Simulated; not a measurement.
# GdTl3: parallel and opposed starts, part 2 of 2

Does GdTl3 prefer parallel or opposed moments?

Plane-wave spin-polarised DFT; first run at PBEsol with U = 6 eV on Gd f; each input names its own settings.

So far, largest site moment (μB): step 2 (run 1 (ferro +)) 7.15; step 3 (order 2, typed as antiferro q=(1/2,1/2,1/2) +−) 7.18.

In doubt: couplings from runs with rigid moments are approximate, which bears on exchange couplings and what follows from them.

## Step 4: Start 3: antiferro q=(0,1/2,1/2) +−

Level of this step: PBEsol with U = 6 eV on Gd f; plane-wave spin-polarised DFT, collinear, default PAW files, self-consistent single point.

A self-consistent run from these starting moments shows which magnetic state they lead to.

The cell is doubled to 8 atoms to hold this order.

This run holds the same structure in another cell (a 9.380 → 4.690 Å, b 6.633 → 9.380 Å, α 60.0 → 45.0°, β 45.0 → 90.0°, γ 45.0 → 90.0°).

input.yaml reads:

```yaml
crystal:
  lattice:
    - [4.69, 0.0, 0.0]
    - [0.0, 9.38, 0.0]
    - [0.0, 4.69, 4.69]
  atoms:
    - { symbol: Gd, position: [0.0, 0.0, 0.0], spin: 7.0 }
    - { symbol: Gd, position: [0.0, 0.5, 0.0], spin: -7.0 }
    - { symbol: Tl, position: [0.0, 0.0, 0.5] }
    - { symbol: Tl, position: [0.0, 0.5, 0.5] }
    - { symbol: Tl, position: [0.5, 0.75, 0.5] }
    - { symbol: Tl, position: [0.5, 0.25, 0.5] }
    - { symbol: Tl, position: [0.5, 0.25, 0.0] }
    - { symbol: Tl, position: [0.5, 0.75, 0.0] }
magnetization:
  spin_polarized: true
kpoints:
  mp_grid: { grid: [8, 4, 8] }
hamiltonian:
  xc: pbesol
  hubbard:
    sites: [{ species: Gd, l: f, u_eff: 6.0 }]
    projectors: ortho-atomic
scf:
  occupations: { method: fermi_dirac, width: 0.1 }
  lower_state_search: "off"
checkpoint:
  write: ground.run
  compress: false
  write_wavefunctions: false
  write_every: 100000
```

On the command line:

```bash
$ dft run input.yaml --threads 4 --pin off --max-ram 8192MiB --backend cpu --events-out ev --progress --plain --runs-dir out
```

Numbers of over 12 decimals in the logs are rounded to 6 here.

Log:

```text
[...]
Crystal: 8 atoms, lattice volume = 206.323 Å³
Basis set: ecut = 420 eV, 4007 PW (Γ)
Bands: 77, of which v1, the nominal top of the filled ones, is band 57 counted from 1 (56 counted from 0)
Symmetry: 16 space group operations
[...]
k-points: 45 of 256
[...]
Starting moments: Σ|m| = 14 μB on 2 of 8 sites
[...]
Free energy (F): -86232.357459 eV
[...]
Internal energy: -86232.241663 eV  (E = F + TS)
E sigma→0 (E₀):  -86232.299561 eV
Entropy (-TS):   -0.115796 eV (-14.474 meV/atom)
Fermi energy:    12.912267 eV
[...]
Occupation matrices written to <dir>
[key lines of the parts left out:]
SCF converged after 18 iterations
Magnetization: 0.0000 μB (57.0000 up, 57.0000 down)
```

Run time: 19 s. Hardware: 4 threads of Arm Neoverse V2, shared host; peak memory 1.5 GiB.

Site moment by atom:

| atom | site moment (μB) |
| --- | --- |
| Gd1 | 7.21 |
| Gd2 | -7.21 |
| Tl3 | 0.00 |
| Tl4 | 0.00 |
| Tl5 | 0.00 |
| Tl6 | 0.00 |
| Tl7 | 0.00 |
| Tl8 | 0.00 |

The run ends antiferromagnetic, with moments up to 7.21 μB, 3.90 meV an atom below the first run in free energy.

## Step 5: Run 4 (antiferro q=(0,0,1/2) +−)

This order needs a doubled cell of 8 atoms.

This run holds the same structure in another cell (b 9.380 → 4.690 Å, c 6.633 → 9.380 Å, α 45.0 → 90.0°).

input.yaml, the sections that differ from step 4:

```yaml
crystal:
  lattice:
    - [4.69, 0.0, 0.0]
    - [0.0, 4.69, 0.0]
    - [0.0, 0.0, 9.38]
  atoms:
    - { symbol: Gd, position: [0.0, 0.0, 0.0], spin: 7.0 }
    - { symbol: Gd, position: [0.0, 0.0, 0.5], spin: -7.0 }
    - { symbol: Tl, position: [0.0, 0.5, 0.25] }
    - { symbol: Tl, position: [0.0, 0.5, 0.75] }
    - { symbol: Tl, position: [0.5, 0.0, 0.25] }
    - { symbol: Tl, position: [0.5, 0.0, 0.75] }
    - { symbol: Tl, position: [0.5, 0.5, 0.0] }
    - { symbol: Tl, position: [0.5, 0.5, 0.5] }
kpoints:
  mp_grid: { grid: [8, 8, 4] }
# magnetization, hamiltonian, scf, checkpoint: as in step 4
```

Log:

```text
[...]
Crystal: 8 atoms, lattice volume = 206.323 Å³
Basis set: ecut = 420 eV, 4047 PW (Γ)
Bands: 77, of which v1, the nominal top of the filled ones, is band 57 counted from 1 (56 counted from 0)
Symmetry: 16 space group operations
[...]
k-points: 45 of 256
[...]
Starting moments: Σ|m| = 14 μB on 2 of 8 sites
[...]
Free energy (F): -86232.351256 eV
[...]
Internal energy: -86232.233960 eV  (E = F + TS)
E sigma→0 (E₀):  -86232.292608 eV
Entropy (-TS):   -0.117296 eV (-14.662 meV/atom)
Fermi energy:    12.905043 eV
[...]
Occupation matrices written to <dir>
[key lines of the parts left out:]
SCF converged after 18 iterations
Magnetization: 0.0000 μB (57.0000 up, 57.0000 down)
```

The job ended after 15 s (4 threads; peak memory 1.5 GiB; 60 s of CPU time).

The run ends antiferromagnetic, with moments up to 7.19 μB, 3.13 meV an atom below the first run in free energy.

## Step 6: Energies of the orders

Lowest of the starts tried; no proof of the ground state. Ranking, by row:

| typed order | final state | order kept | energy over the lowest (meV an atom) | energy (meV a magnetic atom) | largest moment (μB) | net moment (μB a cell) | atoms |
| --- | --- | --- | --- | --- | --- | --- | --- |
| antiferro q=(0,1/2,1/2) +- | antiferromagnetic | yes | 0 | 0 | 7.206 | 0 | 8 |
| antiferro q=(0,0,1/2) +- | antiferromagnetic | yes | 0.775 | 3.101 | 7.191 | 0 | 8 |
| antiferro q=(1/2,1/2,1/2) +- | antiferromagnetic | yes | 1.943 | 7.774 | 7.182 | 0 | 8 |
| ferro + | ferromagnetic | yes | 3.903 | 15.61 | 7.15 | 7.214 | 4 |

## Step 7: Check by the couplings

Couplings from a run on the lowest state (rigid moments), the nearest shells, then any above a tenth of the largest J:

| pair | distance (Å) | mean J (meV) | range within the shell (meV) |
| --- | --- | --- | --- |
| Gd–Gd | 4.69 | -0.616 | 0.076 |
| Gd–Gd | 6.63 | -0.521 | 0.026 |
| Gd–Gd | 8.12 | 0.00975 | 0 |
| Gd–Gd | 9.38 | -0.0317 | 0 |

With E = −Σ J e·e over ordered pairs, summed pair by pair out to 10.49 Å, the orders cost (meV a magnetic atom):

| typed order | self-consistent | from the couplings |
| --- | --- | --- |
| antiferro q=(0,1/2,1/2) +- | 0.0 | 0.0 |
| antiferro q=(0,0,1/2) +- | 3.1 | 2.2 |
| antiferro q=(1/2,1/2,1/2) +- | 7.8 | 7.1 |
| ferro + | 15.6 | 12.2 |

## Step 8: What came out

```
lowest state found                : antiferromagnetic (typed antiferro q=(0,1/2,1/2) +−)
largest site moment in that state : 7.21 μB
net moment a cell in that state   : 0 μB
next state                        : antiferromagnetic, 3.10 meV a magnetic atom higher
```

In words: Of the runs that finished, the antiferromagnetic state from the start «antiferro q=(0,1/2,1/2) +−» lies lowest, with moments up to 7.21 μB, 3.1 meV a magnetic atom below the next, another antiferromagnetic state. The moments on Gd change by no more than 1 % between the orders, so they keep their size. The couplings rank the orders as the self-consistent runs do; the largest miss is 3.38 meV, on an order at 15.6 meV.

**Limits.** Only free energies at a smearing of 0.1 eV are compared; with states at the Fermi level the differences shift at zero width. Only 4 distinct collinear end states were compared; further patterns, canted and longer-period orders are not in the ranking. The cell is a database entry; whether it is the phase that this substance takes at low temperature was not checked, so the results belong to this structure alone. The program's own search for lower states was off in the run that this rests on. The 4f shell is half filled, so it carries no orbital moment to first order.

[Logs and program files are shortened in this print: banners, set-up blocks, solver, clock and traceback lines can be left out without a mark of their own.]

[Logs are printed without paths, hosts, clocks, repeated set-up lines and the standing remarks that a program may print on its own settings, such as how far it seeks lower states.]

[Hosts, paths, dates, database ids (printed as entryN), source tags and the programs' standing remarks are cut or masked in the printed files.]

[Where a cell is said to come from a database of computed structures, the database is the Materials Project.]
